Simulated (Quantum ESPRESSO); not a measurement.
**Sr2NiWO6: which magnetic order is lowest**

Does Sr2NiWO6 prefer parallel or opposed moments?

Program: Quantum ESPRESSO 7.5. Level of theory: PBE with U = 6 eV on Ni d (ortho-atomic projectors); plane waves with GBRV 1.5 PBE potentials, no spin-orbit coupling. Results are calculated unless marked as measured.

**What experiment says.**

For Sr2NiWO6, tetragonal B-site ordered double perovskite (solid-state synthesised polycrystal, 1.5 K), “Type-II antiferromagnetic ordering in double perovskite oxide Sr2NiWO6” (2023, arxiv:2303.14370) gives, by neutron powder diffraction, Rietveld refinement: moment (ordered moment per Ni2+) 1.9 ± 0.2 μB.

## (1) The starting structure

The structure is tetragonal, space group I4/m (No. 87). The conventional cell has a = 5.557 Å, b = 5.557 Å, c = 7.913 Å, α = 90.00°, β = 90.00°, γ = 90.00°. Sr has 12 O at 2.62 to 2.97 Å nearest. Nearest to Ni lie 6 O at 2.02 to 2.04 Å. Nearest to W lie 6 O at 1.92 to 1.94 Å. Nearest to O lie 1 W at 1.92 Å and 1 Ni at 2.04 Å and 4 Sr at 2.62 to 2.97 Å. Nearest to O lie 1 W at 1.94 Å and 1 Ni at 2.02 Å and 4 Sr at 2.78 Å. Farther neighbours and most contacts between anions are not listed.

The cell comes from the Crystallography Open Database.

## (2) Start 1: ferro +

The signs are those of the starting moments on the seeded atoms, the atoms that are given a moment.

Input file pw.in:

```
&CONTROL
  calculation = 'scf'
  prefix = 'pwscf'
  outdir = './tmp'
  pseudo_dir = './pseudo'
  disk_io = 'nowf'
  tprnfor = .true.
  tstress = .true.
/
&SYSTEM
  ibrav = 0
  celldm(1) = 8
  nat = 10
  ntyp = 4
  ecutwfc = 40
  ecutrho = 280
  nbnd = 59
  occupations = 'smearing'
  smearing = 'fd'
  degauss = 0.00734986
  nspin = 2
  starting_magnetization(1) = 0
  starting_magnetization(2) = 0.1111
  starting_magnetization(3) = 0
  starting_magnetization(4) = 0
/
&ELECTRONS
  conv_thr = 2d-08
  electron_maxstep = 150
  mixing_beta = 0.3
/
ATOMIC_SPECIES
Sr     87.6200 sr_pbe_v1.uspp.F.UPF
Ni     58.6934 ni_pbe_v1.4.uspp.F.UPF
W     183.8400 w_pbe_v1.2.uspp.F.UPF
O      15.9990 o_pbe_v1.2.uspp.F.UPF
CELL_PARAMETERS alat
  -0.6563373154474    0.6563373154474    0.9345994872985
   0.6563373154474   -0.6563373154474    0.9345994872985
   0.6563373154474    0.6563373154474   -0.9345994872985
ATOMIC_POSITIONS crystal
Sr      0.7500000000    0.2500000000    0.5000000000
Sr      0.2500000000    0.7500000000    0.5000000000
Ni      0.0000000000    0.0000000000    0.0000000000
W       0.5000000000    0.5000000000    0.0000000000
O       0.2270000000    0.2890000000    0.5160000000
O       0.2890000000    0.7730000000    0.0620000000
O       0.7730000000    0.7110000000    0.4840000000
O       0.7110000000    0.2270000000    0.9380000000
O       0.2550000000    0.2550000000    0.0000000000
O       0.7450000000    0.7450000000    0.0000000000
K_POINTS automatic
6 6 6 0 0 0
HUBBARD {ortho-atomic}
U Ni-3d 6.0000
```

Run with:

```console
> OMP_NUM_THREADS=1 mpirun -n 8 pw.x -nk 8 -in pw.in > pw.out
```

Output:

```text
Program PWSCF v.7.5 starts

     Message from routine setup:
     using ibrav=0 with symmetry is DISCOURAGED, use correct ibrav instead

     K-points division:     npool     =       8
     Subspace diagonalization in iterative solution of the eigenvalue problem:

     G-vector sticks info
     --------------------
     sticks:   dense  smooth     PW     G-vecs:    dense   smooth      PW
     Sum        2469    1419    477                65135    28135    5289

     Using Slab Decomposition

     bravais-lattice index     =            0
     lattice parameter (alat)  =       8.0000  a.u.
     unit-cell volume          =     824.5361 (a.u.)^3
     number of atoms/cell      =           10
     number of atomic types    =            4
     number of electrons       =        88.00
     number of Kohn-Sham states=           59
     kinetic-energy cutoff     =      40.0000  Ry
     charge density cutoff     =     280.0000  Ry
     scf convergence threshold =      2.0E-08
     mixing beta               =       0.3000
     number of iterations used =            8  plain     mixing
     Exchange-correlation= SLA  PW   PBE  PBE
                           (   1   4   3   4   0   0   0)
     Hubbard projectors: ortho-atomic
     Hubbard parameters of DFT+U (Dudarev formulation) in eV:
     U(Ni-3d) =  6.0000

     Internal variables: lda_plus_u =T, lda_plus_u_kind = 0

     Internal variables: orbital_resolved =F, hub_pot_fix =F, apply_U = F

     celldm(1)=   8.000000  celldm(2)=   0.000000  celldm(3)=   0.000000
     celldm(4)=   0.000000  celldm(5)=   0.000000  celldm(6)=   0.000000

     crystal axes: (cart. coord. in units of alat)
               a(1) = (  -0.656337   0.656337   0.934599 )
               a(2) = (   0.656337  -0.656337   0.934599 )
               a(3) = (   0.656337   0.656337  -0.934599 )

     reciprocal axes: (cart. coord. in units 2 pi/alat)
               b(1) = ( -0.000000  0.761803  0.534989 )
               b(2) = (  0.761803 -0.000000  0.534989 )
               b(3) = (  0.761803  0.761803  0.000000 )

     PseudoPot. # 1 for Sr read from file:
     sr_pbe_v1.uspp.F.UPF
     Pseudo is Ultrasoft + core correction, Zval = 10.0
     Generated by new atomic code, or converted to UPF format
     Using radial grid of  883 points,  6 beta functions with:
                l(1) =   0
                l(2) =   0
                l(3) =   1
                l(4) =   1
                l(5) =   2
                l(6) =   2
     Q(r) pseudized with  6 coefficients,  rinner =    1.400   1.400   1.400
                                                       1.400   1.400

     PseudoPot. # 2 for Ni read from file:
     ni_pbe_v1.4.uspp.F.UPF
     Pseudo is Ultrasoft + core correction, Zval = 18.0
     Generated by new atomic code, or converted to UPF format
     Using radial grid of  865 points,  6 beta functions with:
                l(1) =   0
                l(2) =   0
                l(3) =   1
                l(4) =   1
                l(5) =   2
                l(6) =   2
     Q(r) pseudized with 10 coefficients,  rinner =    0.980   0.980   0.980
                                                       0.980   0.980

     PseudoPot. # 3 for W  read from file:
     w_pbe_v1.2.uspp.F.UPF
     Pseudo is Ultrasoft + core correction, Zval = 14.0
     Generated by new atomic code, or converted to UPF format
     Using radial grid of  923 points,  8 beta functions with:
                l(1) =   0
                l(2) =   0
                l(3) =   0
                l(4) =   1
                l(5) =   1
                l(6) =   2
                l(7) =   2
                l(8) =   3
     Q(r) pseudized with  6 coefficients,  rinner =    1.350   1.350   1.350
                                                       1.350   1.350   1.350
                                                       1.350

     PseudoPot. # 4 for O  read from file:
     o_pbe_v1.2.uspp.F.UPF
     Pseudo is Ultrasoft + core correction, Zval =  6.0
     Generated by new atomic code, or converted to UPF format
     Using radial grid of  737 points,  5 beta functions with:
                l(1) =   0
                l(2) =   0
                l(3) =   1
                l(4) =   1
                l(5) =   2
     Q(r) pseudized with  8 coefficients,  rinner =    0.900   0.900   0.900
                                                       0.900   0.900

     atomic species   valence    mass     pseudopotential
     Sr               10.00    87.62000     Sr( 1.00)
     Ni               18.00    58.69340     Ni( 1.00)
     W                14.00   183.84000     W ( 1.00)
     O                 6.00    15.99900     O ( 1.00)

     Starting magnetic structure
     atomic species   magnetization
     Sr              0.000
     Ni              0.111
     W               0.000
     O               0.000

      8 Sym. Ops., with inversion, found

   Cartesian axes

     site n.     atom                  positions (alat units)
         1        Sr     tau(   1) = (  -0.0000000   0.6563373   0.4672997  )
         2        Sr     tau(   2) = (   0.6563373  -0.0000000   0.4672997  )
         3        Ni     tau(   3) = (   0.0000000   0.0000000   0.0000000  )
         4        W      tau(   4) = (   0.0000000   0.0000000   0.9345995  )
         5        O      tau(   5) = (   0.3793630   0.2979771  -0.0000000  )
         6        O      tau(   6) = (   0.3583602  -0.2769743   0.9345995  )
         7        O      tau(   7) = (   0.2769743   0.3583602   0.9345995  )
         8        O      tau(   8) = (   0.2979771   0.9333117  -0.0000000  )
         9        O      tau(   9) = (  -0.0000000  -0.0000000   0.4766457  )
        10        O      tau(  10) = (   0.0000000   0.0000000   1.3925532  )

     number of k points=    36  Fermi-Dirac smearing, width (Ry)=  0.0073
                       cart. coord. in units 2pi/alat
        k(    1) = (   0.0000000   0.0000000   0.0000000), wk =   0.0046296
        k(    2) = (   0.1269672   0.1269672   0.0000000), wk =   0.0185185
        k(    3) = (   0.2539345   0.2539345   0.0000000), wk =   0.0185185
        k(    4) = (  -0.3809017  -0.3809017   0.0000000), wk =   0.0092593
        k(    5) = (   0.1269672  -0.0000000   0.0891648), wk =   0.0370370
        [... 31 further k-points ...]

     Dense  grid:    65135 G-vectors     FFT dimensions: (  60,  60,  60)

     Smooth grid:    28135 G-vectors     FFT dimensions: (  45,  45,  45)

     Check: negative core charge=   -0.000004
     Generating pointlists ...
     new r_m :   0.2556 (alat units)  2.0446 (a.u.) for type    1
     new r_m :   0.1966 (alat units)  1.5729 (a.u.) for type    2
     new r_m :   0.1868 (alat units)  1.4946 (a.u.) for type    3
     new r_m :   0.1868 (alat units)  1.4946 (a.u.) for type    4

     Initial potential from superposition of free atoms

     starting charge      85.8323, renormalised to      88.0000

     negative rho (up, down):  9.589E-02 9.589E-02

     STARTING HUBBARD OCCUPATIONS:

     =================== HUBBARD OCCUPATIONS ===================
     ------------------------ ATOM    3 ------------------------
     Tr[ns(  3)] (up, down, total) =   5.00000  3.00000  8.00000
     Atomic magnetic moment for atom   3 =   2.00000
     [... lines left out ...]
     Number of occupied Hubbard levels =    8.0000

     Atomic wfc used for Hubbard projectors are orthogonalized

     Starting wfcs are   76 randomized atomic wfcs

     Self-consistent Calculation

     iteration #  1     ecut=    40.00 Ry     beta= 0.30
     Davidson diagonalization with overlap
     ethr =  1.00E-02,  avg # of iterations =  2.1

     =================== HUBBARD OCCUPATIONS ===================
     ------------------------ ATOM    3 ------------------------
     Tr[ns(  3)] (up, down, total) =   4.93149  3.16915  8.10064
     Atomic magnetic moment for atom   3 =   1.76234
     [... lines left out ...]
     Number of occupied Hubbard levels =    8.1006

     negative rho (up, down):  9.460E-02 9.460E-02

     total energy              =    -836.39926202 Ry
     estimated scf accuracy    <       5.11110209 Ry

     total magnetization       =     2.00 Bohr mag/cell
     absolute magnetization    =     2.11 Bohr mag/cell

     iteration #  2     ecut=    40.00 Ry     beta= 0.30
     Davidson diagonalization with overlap
     ethr =  5.81E-03,  avg # of iterations =  2.3

     negative rho (up, down):  9.484E-02 9.485E-02

     total energy              =    -837.20928493 Ry
     estimated scf accuracy    <       0.20057823 Ry

     total magnetization       =     2.00 Bohr mag/cell
     absolute magnetization    =     2.04 Bohr mag/cell

     iteration #  3     ecut=    40.00 Ry     beta= 0.30
     Davidson diagonalization with overlap
     ethr =  2.28E-04,  avg # of iterations =  6.4

     negative rho (up, down):  9.573E-02 9.570E-02

     total energy              =    -837.20995883 Ry
     estimated scf accuracy    <       0.07923716 Ry

     total magnetization       =     2.00 Bohr mag/cell
     absolute magnetization    =     2.04 Bohr mag/cell

     [... further iterations left out ...]

     iteration #  9     ecut=    40.00 Ry     beta= 0.30
     Davidson diagonalization with overlap
     ethr =  1.08E-08,  avg # of iterations =  2.5

     negative rho (up, down):  9.684E-02 9.679E-02

     total energy              =    -837.22144912 Ry
     estimated scf accuracy    <       0.00000488 Ry

     total magnetization       =     2.00 Bohr mag/cell
     absolute magnetization    =     2.06 Bohr mag/cell

     iteration # 10     ecut=    40.00 Ry     beta= 0.30
     Davidson diagonalization with overlap
     ethr =  5.55E-09,  avg # of iterations =  2.1

     negative rho (up, down):  9.683E-02 9.678E-02

     total energy              =    -837.22145343 Ry
     estimated scf accuracy    <       0.00000046 Ry

     total magnetization       =     2.00 Bohr mag/cell
     absolute magnetization    =     2.06 Bohr mag/cell

     iteration # 11     ecut=    40.00 Ry     beta= 0.30
     Davidson diagonalization with overlap
     ethr =  5.27E-10,  avg # of iterations =  3.0

     negative rho (up, down):  9.683E-02 9.678E-02

     total energy              =    -837.22145505 Ry
     estimated scf accuracy    <       0.00000025 Ry

     total magnetization       =     2.00 Bohr mag/cell
     absolute magnetization    =     2.06 Bohr mag/cell

     iteration # 12     ecut=    40.00 Ry     beta= 0.30
     Davidson diagonalization with overlap
     ethr =  2.82E-10,  avg # of iterations =  2.0

     negative rho (up, down):  9.683E-02 9.679E-02

     Magnetic moment per site  (integrated on atomic sphere of radius R)
     atom   1 (R=0.256)  charge=  7.3692  magn= -0.0008
     atom   2 (R=0.256)  charge=  7.3692  magn= -0.0008
     atom   3 (R=0.197)  charge= 15.4432  magn=  1.7217
     atom   4 (R=0.187)  charge=  8.3354  magn=  0.0207
     atom   5 (R=0.187)  charge=  5.3408  magn=  0.0329
     atom   6 (R=0.187)  charge=  5.3408  magn=  0.0329
     atom   7 (R=0.187)  charge=  5.3408  magn=  0.0329
     atom   8 (R=0.187)  charge=  5.3408  magn=  0.0329
     atom   9 (R=0.187)  charge=  5.3310  magn=  0.0321
     atom  10 (R=0.187)  charge=  5.3310  magn=  0.0321

     End of self-consistent calculation

     =================== HUBBARD OCCUPATIONS ===================
     ------------------------ ATOM    3 ------------------------
     Tr[ns(  3)] (up, down, total) =   4.96637  3.21611  8.18248
     Atomic magnetic moment for atom   3 =   1.75027
     [... lines left out ...]
     Number of occupied Hubbard levels =    8.1825

     [... lines left out ...]
     the Fermi energy is    11.9765 ev

!    total energy              =    -837.22145664 Ry
     estimated scf accuracy    <       0.00000001 Ry
     smearing contrib. (-TS)   =      -0.00000004 Ry
     internal energy E=F+TS    =    -837.22145660 Ry

     The total energy is F=E-TS. E is the sum of the following terms:
     one-electron contribution =    -394.60294616 Ry
     hartree contribution      =     246.99467968 Ry
     xc contribution           =    -157.64872229 Ry
     ewald contribution        =    -532.03010868 Ry
     Hubbard energy            =       0.06564085 Ry

     total magnetization       =     2.00 Bohr mag/cell
     absolute magnetization    =     2.06 Bohr mag/cell

     convergence has been achieved in  12 iterations

     negative rho (up, down):  9.683E-02 9.679E-02

     Forces acting on atoms (cartesian axes, Ry/au):

     atom    1 type  1   force =    -0.00000000   -0.00000000   -0.00000000
     atom    2 type  1   force =    -0.00000000    0.00000000   -0.00000000
     atom    3 type  2   force =     0.00000000    0.00000000   -0.00000000
     atom    4 type  3   force =    -0.00000000   -0.00000000    0.00000000
     atom    5 type  4   force =     0.00451565   -0.00281910   -0.00000000
     atom    6 type  4   force =     0.00281910    0.00451565   -0.00000000
     atom    7 type  4   force =    -0.00451565    0.00281910   -0.00000000
     atom    8 type  4   force =    -0.00281910   -0.00451565   -0.00000000
     atom    9 type  4   force =     0.00000000    0.00000000    0.02152906
     atom   10 type  4   force =    -0.00000000    0.00000000   -0.02152906

     Total force =     0.032255     Total SCF correction =     0.000123

     Computing stress (Cartesian axis) and pressure

     negative rho (up, down):  9.683E-02 9.679E-02
          total   stress  (Ry/bohr**3)                   (kbar)     P=       50.27
   0.00035960  -0.00000000  -0.00000000           52.90       -0.00       -0.00
  -0.00000000   0.00035960  -0.00000000           -0.00       52.90       -0.00
   0.00000000  -0.00000000   0.00030590            0.00       -0.00       45.00

=------------------------------------------------------------------------------=
   JOB DONE.
=------------------------------------------------------------------------------=
```

Wall time 2.1 min (8 MPI ranks of Intel Xeon at 2.70GHz, shared host); peak memory 1.7 GiB; 17 min of CPU time.

Spin moment in the atom's sphere by atom:

```
atom  spin moment in the atom's sphere (μB)
 Sr1                                   0.00
 Sr2                                   0.00
 Ni3                                   1.72
  W4                                   0.02
  O5                                   0.03
  O6                                   0.03
  O7                                   0.03
  O8                                   0.03
  O9                                   0.03
 O10                                   0.03
```

Numbers from this step:

```
smearing term TS       : 6.04e-7 eV
pressure               : 5.027 GPa
magnetization          : 2 μB
absolute magnetization : 2.062 μB
final state            : ferromagnetic
```

Spin density in the ac plane of the conventional cell at fractional y = 0.000, with atoms of Sr and Ni and W and O within 0.2 Å of it.

Values in e/Å³, 21 rows by 15 columns, each cell a mean:
```
3.6 0.2 0.0 0.0 0.0 0.0 0.0 0.0 0.0 0.0 0.0 0.0 0.0 0.1 1.4
0.8 0.1 0.0 0.0 0.0 0.0 0.0 0.0 0.0 0.0 0.0 0.0 0.0 0.0 0.4
0.1 0.0 0.0 0.0 0.0 0.0 0.0 0.0 0.0 0.0 0.0 0.0 0.0 0.0 0.0
0.0 0.0 0.0 0.0 0.0 0.0 0.0 0.0 0.0 0.0 0.0 0.0 0.0 0.0 0.0
0.1 0.0 0.0 0.0 0.0 0.0 0.0 0.0 0.0 0.0 0.0 0.0 0.0 0.0 0.1
0.1 0.0 0.0 0.0 0.0 0.0 0.0 0.0 0.0 0.0 0.0 0.0 0.0 0.0 0.0
0.0 0.0 0.0 0.0 0.0 0.0 0.0 0.0 0.0 0.0 0.0 0.0 0.0 0.0 0.0
0.0 0.0 0.0 0.0 0.0 0.0 0.0 0.0 0.0 0.0 0.0 0.0 0.0 0.0 0.0
0.0 0.0 0.0 0.0 0.0 0.0 0.0 0.0 0.0 0.0 0.0 0.0 0.0 0.0 0.0
0.0 0.0 0.0 0.0 0.0 0.0 0.0 0.0 0.0 0.0 0.0 0.0 0.0 0.0 0.0
0.0 0.0 0.0 0.0 0.0 0.0 0.0 0.0 0.0 0.0 0.0 0.0 0.0 0.0 0.0
0.0 0.0 0.0 0.0 0.0 0.0 0.0 0.0 0.0 0.0 0.0 0.0 0.0 0.0 0.0
0.0 0.0 0.0 0.0 0.0 0.0 0.0 0.0 0.0 0.0 0.0 0.0 0.0 0.0 0.0
0.0 0.0 0.0 0.0 0.0 0.0 0.0 0.0 0.0 0.0 0.0 0.0 0.0 0.0 0.0
0.0 0.0 0.0 0.0 0.0 0.0 0.0 0.0 0.0 0.0 0.0 0.0 0.0 0.0 0.0
0.1 0.0 0.0 0.0 0.0 0.0 0.0 0.0 0.0 0.0 0.0 0.0 0.0 0.0 0.0
0.1 0.0 0.0 0.0 0.0 0.0 0.0 0.0 0.0 0.0 0.0 0.0 0.0 0.0 0.0
0.0 0.0 0.0 0.0 0.0 0.0 0.0 0.0 0.0 0.0 0.0 0.0 0.0 0.0 0.0
0.2 0.0 0.0 0.0 0.0 0.0 0.0 0.0 0.0 0.0 0.0 0.0 0.0 0.0 0.1
2.0 0.1 0.0 0.0 0.0 0.0 0.0 0.0 0.0 0.0 0.0 0.0 0.0 0.0 0.8
4.6 0.6 0.1 0.0 0.0 0.0 0.0 0.0 0.0 0.0 0.0 0.0 0.0 0.2 2.4
```
Columns run along a (5.6 Å), rows up along c (7.9 Å), edges of the conventional cell, whose origin can differ from the input's. Atoms in or near the plane, at fractional coordinates: Sr at (0.50, 0.75), Sr at (0.50, 0.25), Ni at (0.00, 0.00), W at (0.00, 0.50), O at (0.00, 0.26), O at (0.00, 0.74).

Valence density in the ac plane of the conventional cell at fractional y = 0.000, with atoms of Sr and Ni and W and O within 0.2 Å of it. It is the smooth field of the valence electrons, not physical close to the nuclei.

Ten steps, logarithmic in the rise over the least value, from '_' (-1 e/Å³) to '@' (35 e/Å³), each cell a mean:
```
@@##----------------------++%%
++==------------------------++
--------------==--------------
====--------==++++==--------==
**++------==++--====------==**
**++------==++::====------==**
++==--------==++++==------==++
==------------==------------==
++==----------------------==++
++**==--------------------++**
::**==--------------------++++
**++==--------------------==**
====------------------------==
====--------======----------==
**++------==++==++==------==++
**++------==++__==++------==**
++==------==++==++==------==++
==----------======----------==
==----------------------------
##++----------------------==**
@@##==--------------------++@@
```
Columns run along a (5.6 Å), rows up along c (7.9 Å), edges of the conventional cell, whose origin can differ from the input's. Atoms in or near the plane, at fractional coordinates: Sr at (0.50, 0.75), Sr at (0.50, 0.25), Ni at (0.00, 0.00), W at (0.00, 0.50), O at (0.00, 0.26), O at (0.00, 0.74).

[end of part 1 of 3]

[Logs and program files are shortened in this print: banners, set-up blocks, solver, clock and traceback lines can be left out without a mark of their own.]

[Logs are printed without paths, hosts, clocks, repeated set-up lines and the standing remarks that a program may print on its own settings, such as how far it seeks lower states.]

[Hosts, paths, dates, database ids (printed as entryN), source tags and the programs' standing remarks are cut or masked in the printed files.]

[Where a cell is said to come from a database of computed structures, the database is the Materials Project.]
